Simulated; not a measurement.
# SiSe2 (model structure) sheet: optical absorption

Wanted: the polarisability per area and the absorbance of a SiSe2 (model structure) sheet. The cell was made here by substitution or stacking, whether or not such a phase is known.

Program: an electronic-structure code. Level of theory: DFT, PBE, plane-wave PAW, default files, scalar-relativistic, independent-particle optical response without local fields. Results are calculated unless marked as measured.

This is a report of a sequence of runs, with most program output left out.

## (1) The starting structure

The cell holds 3 atoms: 2 Se and 1 Si. Cell: a = 3.558 Å, b = 3.558 Å, c = 29.505 Å, α = 90.0°, β = 90.0°, γ = 120.0°. All Sn replaced by Si in a single layer of SnSe2. Vacuum lies along c. The height across the vacuum is the one that the program set for its solve, not the one typed.

## (2) Relaxation

The structure was built or cut out here, so it is relaxed before any spectrum is computed.

This step: DFT, PBE, plane-wave PAW, default files, scalar-relativistic, relaxation.

Input file input.yaml:

```yaml
crystal:
  lattice:
    - [3.55760369, 0.0, 0.0]
    - [-1.77880185, 3.08097517, 0.0]
    - [0.0, 0.0, 19.055728]
  atoms:
    - { symbol: Se, position: [0.33333333, 0.66666667, 0.42515242] }
    - { symbol: Se, position: [0.66666667, 0.33333333, 0.57484758] }
    - { symbol: Si, position: [0.0, 0.0, 0.5] }
  periodic: [true, true, false]
kpoints:
  mp_grid: { grid: [9, 9, 1] }
scf:
  occupations: { method: fermi_dirac, width: 0.05 }
hamiltonian:
  xc: pbe
  pseudopotentials: { kind: paw }
output:
  forces: true
  stress: true
relax:
  f_tol: 0.02
  max_steps: 50
  cell: {}
```

On the command line:

```console
> dft run input.yaml --threads 4 --pin off --max-ram 8192MiB --backend cpu --events-out ev --progress --plain --runs-dir out
```

Run time: 6.1 s. Hardware: 4 threads of Arm Neoverse V2, shared host; peak memory 0.59 GiB.

With the open boundary the program solves in a cell lengthened to 29.5 Å along the normal; volumes below are of that cell.

The steps of the relaxation:

```csv
step,energy less that of the first step (eV),largest force component (eV/Å),volume (Å³)
1,0.0000,0.0013,323.40
2,-0.0080,0.2915,313.42
3,0.0170,0.5798,308.12
4,-0.0147,0.0084,314.79
5,-0.0148,0.0004,314.46
6*,-0.0146,0.0004,314.46
```

Relaxation steps marked * repeat the geometry before them on a plane-wave basis chosen anew for their cell, so energy and pressure can jump there. Relaxation step 3 was tried and not accepted.

The run keeps the 12 symmetry operations that it works with, so distortions that break them were not tested.

```csv
cell as run,before,after,change
a (Å),3.558,3.508,-1.4 %
b (Å),3.558,3.508,-1.4 %
```

The atoms that moved most (Å, along periodic axes as changes of fractional coordinates times the final cell, across vacuum about the mean position):

```csv
atom,dx,dy,dz,length
Se2,0.000,0.000,0.010,0.010
Se1,0.000,0.000,-0.010,0.010
```

The relaxed structure:

```xyz
3
Lattice="3.5081 0.0000 0.0000 -1.7540 3.0381 0.0000 0.0000 0.0000 29.5051" Properties=species:S:1:pos:R:3
Se    0.0000    2.0254    8.0913
Se    1.7540    1.0127   10.9644
Si    0.0000    0.0000    9.5279
```

The relaxation ends with a largest force component of 4.1e-4 eV/Å.

## (3) Ground state and bands

First the ground state: is it a metal or has it a gap?

This step: DFT, PBE, plane-wave PAW, default files, scalar-relativistic, ground state.

The cell differs from the one that the last finished run ended in (c 29.505 → 17.870 Å).

Input file input.yaml:

```yaml
crystal:
  lattice:
    - [3.5080771663, 2.8e-09, 0.0]
    - [-1.7540385856, 3.0380839431, 0.0]
    - [0.0, 0.0, 17.87]
  atoms:
    - { symbol: Se, position: [0.3333333333, 0.6666666667, 0.4196111116] }
    - { symbol: Se, position: [0.6666666667, 0.3333333333, 0.5803888884] }
    - { symbol: Si, position: [0.0, 0.0, 0.5] }
kpoints:
  mp_grid: { grid: [9, 9, 1] }
  band_path:
    path:
      - [0.0, 0.0, 0.0]
      - [0.5, 0.0, 0.0]
      - [0.33333333, 0.33333333, 0.0]
      - [0.0, 0.0, 0.0]
    npoints: 20
scf:
  occupations: { method: fermi_dirac, width: 0.05 }
  n_extra_bands: 7
hamiltonian:
  xc: pbe
  pseudopotentials: { kind: paw }
output:
  forces: true
  stress: true
  populations: true
  write_bands: true
  write_density: true
  write_potential: true
  elf: true
  volumetric_format: npy
```

Elapsed: 1.9 s, on 4 threads; peak memory 0.49 GiB.

Read-outs, printed or worked out from the files:

```
free energy                  : -11574.9627 eV
Fermi energy                 : -0.7554 eV
gap by band count            : 0.5707 eV
electrons                    : 36
symmetry operations          : 12
gap on the path              : 0.4802 eV
least direct gap on the path : 1.089 eV
```

There is a gap, 0.48 eV on the path, so no carriers' term is needed.

Electronic bands along the path, in eV, zero at the Fermi level; v1 is the highest filled band, c1 the lowest empty one:

```csv
point,v4,v3,v2,v1,c1,c2,c3,c4
Γ,-0.79,-0.79,-0.60,-0.60,1.95,3.21,4.05,4.05
halfway,-2.83,-2.42,-1.41,-0.45,1.64,4.18,5.15,5.20
M,-3.18,-3.09,-1.44,-0.89,0.20,3.94,4.62,5.25
halfway,-4.38,-3.47,-1.61,-1.32,1.44,4.78,5.18,5.63
K,-5.00,-4.57,-1.49,-1.49,1.76,5.23,5.23,6.27
halfway,-4.00,-2.17,-1.69,-0.97,2.39,4.22,5.30,5.42
Γ,-0.79,-0.79,-0.60,-0.60,1.95,3.21,4.05,4.05
```

Valence density in the ca plane at fractional y = 0.000, with atoms of Si within 0.2 Å of it. It is the smooth field of the valence electrons, not physical close to the nuclei.

Ten even steps from '0' (0.00 e/Å³) to '9' (0.45 e/Å³), each cell a mean:
```
00000000000000000125753663100000000000000000
00000000000000001246777875310000000000000000
00000000000000002477655677631000000000000000
00000000000000013699643579852000000000000000
00000000000000013688644579741000000000000000
00000000000000001356766776421000000000000000
00000000000000000135776864210000000000000000
00000000000000000125732563100000000000000000
```
Atoms in or near the plane, at fractional coordinates: Si at (0.50, 0.00).

Electrostatic potential energy in the ca plane at fractional y = 0.000, with atoms of Si within 0.2 Å of it. With pseudopotentials it is smooth inside the atoms' cores, unlike the true potential.

Ten even steps from '0' (-21 eV) to '9' (5 eV), each cell a mean:
```
99999999999999999986100048999999999999999999
99999999999999999987511368899999999999999999
99999999999999999877776777789999999999999999
99999999999999998655788865579999999999999999
99999999999999998756788775689999999999999999
99999999999999999877654677889999999999999999
99999999999999999987300158999999999999999999
99999999999999999986000037999999999999999999
```
Atoms in or near the plane, at fractional coordinates: Si at (0.50, 0.00).

## (4) Spectrum

The spectrum is a sum over vertical transitions between filled and empty bands at the fixed density, so many empty bands are needed.

This step: DFT, PBE, plane-wave PAW, default files, scalar-relativistic, independent-particle optical response without local fields.

input.yaml, the sections that differ from step 3:

```yaml
kpoints:
  mp_grid: { grid: [9, 9, 1] }
scf:
  occupations: { method: fixed }
output:
  optics:
    e_range: [0, 20]
    de: 0.05
    sigma: 0.05
    nscf_kmesh: { grid: [15, 15, 1] }
    bands: { spectra_wanted_up_to: 20 }
# crystal, hamiltonian: as in step 3
```

It took 17 s on 4 threads; peak memory 1.1 GiB; 64 s of CPU time.

This step gave:

| Item | Value |
| --- | --- |
| static polarisability along x | 5.177 Å |
| onset (0.5 % absorbance, or the direct gap if higher) | 1.357 eV |
| strongest absorbance peak | 4.900 eV |
| peak absorbance | 30.12 % |
| least direct gap on the mesh | 1.108 eV |
| bands summed | 79 |
| spectra valid up to | 25.82 eV |
| program's estimate of the k-sum error in Im epsilon | 0.1 % |
| electrons in the f-sum | 16.23 |

The absorbance of the free sheet, E ∥ x or y has structure finer than the step of the table below, so its rows give means over 0.5 eV, whole bins alone (the curve runs from 0 to 20 eV). Peaks (eV: height): 3.05: 8.34, 4.10: 24.7, 4.90: 30.1, 6.70: 18.9, 7.75: 13.2.

Absorbance of the free sheet, E ∥ x or y against photon energy; means over each step:

```csv
photon energy (eV),"absorbance of the free sheet, E ∥ x or y (%)"
0.5,0
1.0,0.0660
1.5,0.692
2.0,1.61
2.5,2.47
3.0,5.84
3.5,13.1
4.0,21.2
4.5,15.7
5.0,22.8
5.5,18.4
6.0,19.0
6.5,16.4
7.0,11.7
7.5,10.4
8.0,10.7
8.5,9.68
9.0,8.56
9.5,6.61
10.0,4.64
10.5,3.87
11.0,4.55
11.5,4.73
12.0,4.74
12.5,4.22
13.0,3.75
13.5,3.79
14.0,3.98
14.5,3.13
15.0,2.25
15.5,2.22
16.0,2.33
16.5,2.09
17.0,1.96
17.5,1.82
18.0,1.79
18.5,1.75
19.0,1.65
19.5,1.44
```

The Im polarisability per area, E ∥ x or y has structure finer than the step of the table below, so its rows give means over 0.5 eV, whole bins alone (the curve runs from 0 to 20 eV). Peaks (eV: height): 3.05: 4.72, 4.10: 12.9, 4.90: 14.5.

Table of Im polarisability per area, E ∥ x or y by photon energy; means over each step:

photon energy (eV), Im polarisability per area, E ∥ x or y (Å) and a bar:
```
      0.5        0.0 
      1.0        0.1 
      1.5        0.7 ##
      2.0        1.3 ####
      2.5        1.6 ####
      3.0        3.3 #########
      3.5        6.9 ###################
      4.0       10.9 ##############################
      4.5        6.6 ##################
      5.0        9.7 ###########################
      5.5        6.5 ##################
      6.0        6.3 #################
      6.5        4.8 #############
      7.0        3.1 ########
      7.5        2.4 #######
      8.0        2.4 #######
      8.5        2.0 #####
      9.0        1.6 #####
      9.5        1.2 ###
     10.0        0.8 ##
     10.5        0.6 ##
     11.0        0.7 ##
     11.5        0.7 ##
     12.0        0.7 ##
     12.5        0.6 ##
     13.0        0.5 #
     13.5        0.5 #
     14.0        0.5 #
     14.5        0.4 #
     15.0        0.2 #
     15.5        0.2 #
     16.0        0.2 #
     16.5        0.2 #
     17.0        0.2 #
     17.5        0.2 
     18.0        0.2 
     18.5        0.2 
     19.0        0.1 
     19.5        0.1
```

Re polarisability per area, E ∥ x or y against photon energy:

```csv
photon energy (eV),"Re polarisability per area, E ∥ x or y (Å)"
0.0,5.18
0.5,5.28
1.0,5.72
1.5,6.15
2.0,6.20
2.5,7.58
3.0,8.35
3.5,8.35
4.0,3.75
4.5,2.91
5.0,-2.50
5.5,-1.59
6.0,-1.83
6.5,-2.15
7.0,-3.28
7.5,-1.24
8.0,-2.58
8.5,-2.10
9.0,-2.22
9.5,-2.15
10.0,-1.79
10.5,-1.49
11.0,-1.12
11.5,-1.15
12.0,-1.04
12.5,-1.14
13.0,-0.986
13.5,-0.945
14.0,-0.871
14.5,-0.918
15.0,-0.852
15.5,-0.737
16.0,-0.712
16.5,-0.632
17.0,-0.610
17.5,-0.564
18.0,-0.529
18.5,-0.513
19.0,-0.498
19.5,-0.468
20.0,-0.460
```

## (5) Static response with local fields

A static field by perturbation theory: the induced potential is included, and the Born charges come with it.

This step: DFT, PBE, plane-wave PAW, default files, scalar-relativistic, static field response by perturbation theory with local fields.

input.yaml, the sections that differ from step 4:

```yaml
crystal:
  lattice:
    - [3.5080771663, 2.8e-09, 0.0]
    - [-1.7540385856, 3.0380839431, 0.0]
    - [0.0, 0.0, 17.87]
  atoms:
    - { symbol: Se, position: [0.3333333333, 0.6666666667, 0.4196111116] }
    - { symbol: Se, position: [0.6666666667, 0.3333333333, 0.5803888884] }
    - { symbol: Si, position: [0.0, 0.0, 0.5] }
  periodic: [true, true, false]
dielectric: {}
# kpoints, scf, hamiltonian: as in step 4
# output: removed
```

It took 39 s on 4 threads; peak memory 1.2 GiB; 2.4 min of CPU time.

Read-outs, printed or worked out from the files:

- static polarisability along x: 4.822 Å

Polarisability per area with local fields (Å):

```
4.82 0.00 0.00
0.00 4.82 0.00
0.00 0.00 0.41
```

Diagonal elements. Born, by row:

```csv
atom,Z*xx (e),Z*yy (e),Z*zz (e)
Se1,-2.181,-2.181,-0.122
Se2,-2.181,-2.181,-0.122
Si3,4.362,4.362,0.244
```

The principal values of the polarisability per area with local fields are 0.41, 4.82 and 4.82 Å.

## (6) Results

| Property | Result |
| --- | --- |
| gap on the path | 0.480 eV |
| least direct gap on the path | 1.09 eV |
| static polarisability along x | 5.18 Å |
| onset (0.5 % absorbance, or the direct gap if higher) | 1.36 eV |
| strongest absorbance peak | 4.90 eV |
| peak absorbance | 30.1 % |
| static polarisability along x (static response with local fields) | 4.82 Å |

In words: At this level (PBE, independent particles) the SiSe2 sheet has a static in-plane polarisability of 5.18 Å (4.82 Å with local fields) and absorbs 1.7 % of green light at normal incidence. The gap is indirect (0.48 eV), so absorption without phonons can begin only at the direct gap of 1.09 eV. In the base run the highest peak of the absorbance is 30.1 % of normally incident light, at 4.90 eV (E ∥ x, up to 20 eV). With local fields and the functional's kernel the static response is 4.82 against 5.18 for independent particles (-7 %). In the base spectrum excitons and phonon-assisted transitions are missing, and so are local fields; PBE gaps are as a rule too small, which pulls the onset down and the polarisability up. In the base run ε includes the program's bounded estimate of what the bands above those summed add. In the base run the cell is 17.9 Å high, and the in-plane polarisability is (ε − 1) times that height over 4π; a run in another cell uses its own height.

[Logs are printed without paths, hosts, clocks, repeated set-up lines and the standing remarks that a program may print on its own settings, such as how far it seeks lower states.]

[Hosts, paths, dates, database ids (printed as entryN), source tags and the programs' standing remarks are cut or masked in the printed files.]
